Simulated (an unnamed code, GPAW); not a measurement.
# MnS2 (model structure) sheet: optical absorption

Wanted: the polarisability per area and the absorbance of a MnS2 (model structure) sheet. The structure is a model built here, which may or may not match a known phase. The cell is first relaxed with the unnamed code.

Method: DFT, PBE, plane-wave PAW (GPAW data sets), scalar-relativistic, RPA, optical limit, in GPAW 26.7.0.

This is a report of a sequence of runs, with most program output left out.

## 1. Starting point

The cell holds 3 atoms: 1 Mn and 2 S. Its edges and angles: a = 3.597 Å, b = 3.597 Å, c = 28.577 Å, α = 90.0°, β = 90.0°, γ = 60.0°. All O replaced by S in a single layer of MnO2. Vacuum lies along c. The height across the vacuum is the one that the program set for its solve, not the one typed.

## 2. Relaxation

Spectra hang on bond lengths, so the cell is first brought to its minimum.

This step: DFT, PBE, plane-wave PAW, default files, scalar-relativistic, relaxation (unnamed code).

The input, input.yaml:

```yaml
crystal:
  lattice:
    - [3.59691489, 2.9e-09, 0.0]
    - [1.7984574425, 3.1150196714, 0.0]
    - [0.0, 0.0, 17.89689073]
  atoms:
    - { symbol: Mn, position: [0.6666666667, 0.6666666667, 0.5], spin: 4.0 }
    - { symbol: S, position: [0.0, 0.0, 0.56672283] }
    - { symbol: S, position: [0.3333333333, 0.3333333333, 0.43327717] }
  periodic: [true, true, false]
magnetization:
  spin_polarized: true
kpoints:
  mp_grid: { grid: [7, 7, 1] }
scf:
  occupations: { method: fermi_dirac, width: 0.05 }
hamiltonian:
  xc: pbe
output:
  forces: true
  stress: true
  write_density: true
  write_potential: true
  elf: true
  volumetric_format: npy
relax:
  f_tol: 0.02
  max_steps: 50
  cell: {}
```

On the command line:

```sh
$ dft run input.yaml --threads 1 --pin off --max-ram 4096MiB --backend cpu --events-out ev --progress --plain --runs-dir out
```

The job ended after 46 s (1 thread of Arm Neoverse V2, shared host; peak memory 0.55 GiB).

With the open boundary the program solves in a cell lengthened to 28.6 Å along the normal; volumes below are of that cell.

The steps of the relaxation:

```
step  energy less that of the first step (eV)  largest force component (eV/Å)  volume (Å³)
   1                                   0.0000                          0.0825       320.18
   2                                  -0.1739                          0.3052       296.22
   3                                  -0.1286                          1.1269       266.91
   4                                  -0.2287                          0.0784       281.74
   5                                  -0.2336                          0.0232       276.46
   6                                  -0.2339                          0.0042       275.03
  7*                                  -0.2328                          0.0043       275.03
```

Relaxation steps marked * repeat the geometry before them on a plane-wave basis chosen anew for their cell, so energy and pressure can jump there. Relaxation step 3 was tried and not accepted.

Forces are held to the 12 operations that the run works with; a distortion that breaks them can't arise in this run.

```
cell as run  before  after  change
      a (Å)   3.597  3.334  -7.3 %
      b (Å)   3.597  3.334  -7.3 %
```

The atoms that moved most (Å, along periodic axes as changes of fractional coordinates times the final cell, across vacuum about the mean position):

```
atom     dx     dy      dz  length
  S3  0.000  0.000  -0.129   0.129
  S2  0.000  0.000   0.129   0.129
```

The relaxed structure:

```cif
data_structure
_symmetry_space_group_name_H-M 'P 1'
_symmetry_Int_Tables_number 1
_cell_length_a 3.3336
_cell_length_b 3.3336
_cell_length_c 28.5765
_cell_angle_alpha 90.000
_cell_angle_beta 90.000
_cell_angle_gamma 60.000
_cell_volume 275.03
loop_
_atom_site_label
_atom_site_type_symbol
_atom_site_fract_x
_atom_site_fract_y
_atom_site_fract_z
_atom_site_occupancy
Mn1 Mn 0.66667 0.66667 0.31314 1
S2 S 0.00000 0.00000 0.35945 1
S3 S 0.33333 0.33333 0.26682 1
```

The relaxation ends with a largest force component of 0.0043 eV/Å.

## 3. Ground state

The self-consistent density comes first; it also tells whether there is a gap, which decides the occupations and the need for a Drude term.

This step: DFT, PBE, plane-wave PAW (GPAW data sets), scalar-relativistic, ground state (GPAW 26.7.0).

The cell differs from the one that the last finished run ended in (c 28.577 → 17.897 Å).

The input, gs.py:

```python
from ase import Atoms
from ase.dft.bandgap import bandgap
from gpaw import GPAW, PW, FermiDirac

atoms = Atoms(['Mn', 'S', 'S'],
              cell=[[3.333642647702, 0.000000002707, 0.000000000000],
                    [1.666821321507, 2.887019221402, 0.000000000000],
                    [0.000000000000, 0.000000000000, 17.896890730000]],
              scaled_positions=[[0.666666666667, 0.666666666667, 0.500000000000],
                                [0.000000000000, 0.000000000000, 0.573952639200],
                                [0.333333333333, 0.333333333333, 0.426047360800]],
              pbc=[True, True, False])
atoms.set_initial_magnetic_moments([4.0, 0.0, 0.0])
atoms.calc = GPAW(mode=PW(400), xc='PBE', kpts={'size': (8, 8, 1), 'gamma': True},
                  occupations=FermiDirac(0.05), maxiter=150, txt='gs.txt')
print('energy (eV)', atoms.get_potential_energy())
print('Fermi level (eV)', atoms.calc.get_fermi_level())
print('valence electrons', atoms.calc.get_number_of_electrons())
print('gap (eV)', bandgap(atoms.calc, output=None)[0])
print('direct gap (eV)', bandgap(atoms.calc, direct=True, output=None)[0])
print('moments', atoms.get_magnetic_moments().round(3).tolist())
atoms.calc.write('gs.gpw')
```

On the command line:

```sh
$ OMP_NUM_THREADS=1 python gs.py
```

Numbers from this step:

```
energy       : -19.54 eV
Fermi energy : -2.133 eV
electrons    : 27
site moments : 2.828, -0.019, -0.019 μB
```

There are states at the Fermi level within the smearing, so the occupations stay smeared and the carriers get a Drude term.

## 4. Bands for the response

The response needs many more empty bands than the density does.

This step: DFT, PBE, plane-wave PAW (GPAW data sets), scalar-relativistic, bands at fixed density (GPAW 26.7.0).

The input, nscf.py:

```python
from ase.dft.bandgap import bandgap
from gpaw import GPAW, FermiDirac

calc = GPAW('gs.gpw').fixed_density(kpts={'size': (30, 30, 1), 'gamma': True}, nbands=53, convergence={'bands': 47},
                                    occupations=FermiDirac(0.05), txt='nscf.txt')
print('gap (eV)', bandgap(calc, output=None)[0])
print('direct gap (eV)', bandgap(calc, direct=True, output=None)[0])
print('top band over the Fermi level (eV)', min(calc.get_eigenvalues(kpt=k)[46] for k in range(len(calc.get_ibz_k_points()))) - calc.get_fermi_level())
calc.write('full.gpw', mode='all')
```

On the command line:

```sh
$ OMP_NUM_THREADS=1 python nscf.py
```

## 5. Dielectric function, RPA

Local fields let the induced charge screen the field inside the cell, which as a rule lowers ε, most along directions where the density is uneven.

This step: DFT, PBE, plane-wave PAW (GPAW data sets), scalar-relativistic, RPA, optical limit (GPAW 26.7.0).

The input, df.py:

```python
from gpaw.response.df import DielectricFunction

df = DielectricFunction('full.gpw', frequencies={'type': 'nonlinear', 'domega0': 0.03, 'omega2': 8},
                        ecut=50,
                        eta=0.05,
                        nbands=47,
                        truncation='2D',
                        rate=0.1,
                        txt='df.txt')
for direction in ['x', 'z']:
    df.get_polarizability(xc='RPA', direction=direction, filename=f'df_{direction}.csv')
```

On the command line:

```sh
$ OMP_NUM_THREADS=1 python df.py
```

The absorbance of the free sheet, E ∥ x has structure finer than the step of the table below, so its rows give means over 0.5 eV, whole bins alone (the curve runs from 0.305 to 18.4 eV). Peaks (eV: height): 1.91: 11.9, 3.34: 11.2, 4.33: 9.63, 5.56: 6.68, 7.38: 6.63, 9.02: 8.48, 10.59: 10.4.

Sum at mesh points, not converged in k. Absorbance of the free sheet, E ∥ x against photon energy; means over each step:

```
photon energy (eV)  absorbance of the free sheet, E ∥ x (%)
               1.0                                     2.41
               1.5                                     6.99
               2.0                                     10.1
               2.5                                     6.61
               3.0                                     9.07
               3.5                                     9.57
               4.0                                     8.23
               4.5                                     7.45
               5.0                                     5.68
               5.5                                     5.79
               6.0                                     4.83
               6.5                                     3.79
               7.0                                     4.23
               7.5                                     5.70
               8.0                                     6.31
               8.5                                     6.64
               9.0                                     7.52
               9.5                                     7.47
              10.0                                     8.89
              10.5                                     9.83
              11.0                                     9.66
              11.5                                     9.01
              12.0                                     8.45
              12.5                                     8.50
              13.0                                     7.33
              13.5                                     6.16
              14.0                                     5.38
              14.5                                     4.83
              15.0                                     4.77
              15.5                                     5.00
              16.0                                     5.12
              16.5                                     5.14
              17.0                                     5.10
              17.5                                     4.43
              18.0                                     3.91
```

The Im polarisability per area has structure finer than the step of the table below, so its rows give means over 0.5 eV, whole bins alone (the curve runs from 0.305 to 18.4 eV). Peaks (eV: height): E ∥ x 0.43: 8.61, 0.72: 5.25, 0.98: 5.04, 1.80: 11.6, 3.10: 6.19; E ∥ z 6.55: 0.128, 7.97: 0.180.

Sum at mesh points, not converged in k. The Im polarisability per area by photon energy; means over each step:

```
photon energy (eV)  E ∥ x (Å)  E ∥ z (Å)
               1.0       3.80    0.00272
               1.5       7.79     0.0106
               2.0       9.05     0.0213
               2.5       4.48     0.0185
               3.0       5.22     0.0217
               3.5       4.79     0.0288
               4.0       3.53     0.0162
               4.5       2.84     0.0106
               5.0       1.90     0.0117
               5.5       1.76     0.0132
               6.0       1.33     0.0185
               6.5      0.956     0.0864
               7.0      0.988     0.0801
               7.5       1.27     0.0838
               8.0       1.32      0.165
               8.5       1.32      0.133
               9.0       1.42     0.0872
               9.5       1.34     0.0682
              10.0       1.54     0.0872
              10.5       1.64      0.103
              11.0       1.53      0.105
              11.5       1.36      0.129
              12.0       1.21      0.149
              12.5       1.17      0.175
              13.0      0.959      0.174
              13.5      0.766      0.175
              14.0      0.639      0.191
              14.5      0.550      0.199
              15.0      0.525      0.176
              15.5      0.534      0.204
              16.0      0.530      0.224
              16.5      0.516      0.236
              17.0      0.497      0.271
              17.5      0.417      0.283
              18.0      0.355      0.384
```

## 6. What came out

**Reading.** At this level (PBE, RPA) the MnS2 sheet is metallic or nearly so and absorbs 7.6 % of green light at normal incidence. The carriers' damping of 0.1 eV is typed, not computed; it shapes the response at the lowest energies. The magnetic state comes from one start and need not be the lowest. The curves end at 18 eV, about where the summed bands run out. GPAW gives the polarisability directly, with the Coulomb interaction cut off across the sheet. In this version of GPAW the matrix elements of the optical limit are incomplete, which can lower ε − 1 by up to a tenth where first-row anions or d states rule, and shift it by more in d metals. GPAW's carrier term has the form −ωp²/(ω + i·rate)², which damps like twice the rate and fails at low energy, so the curves leave the lowest energies out. The sum runs over mesh points 0.07 Å⁻¹ apart with no interpolation, so peaks are partly noise of the mesh, and the Drude plasma energy, a sum over the Fermi surface, isn't converged.

[Machine, clock and banner lines and Python warnings are left out of the logs.]

[Logs are printed without paths, hosts, clocks, repeated set-up lines and the standing remarks that a program may print on its own settings, such as how far it seeks lower states.]

[Hosts, paths, dates, database ids (printed as entryN), source tags and the programs' standing remarks are cut or masked in the printed files.]
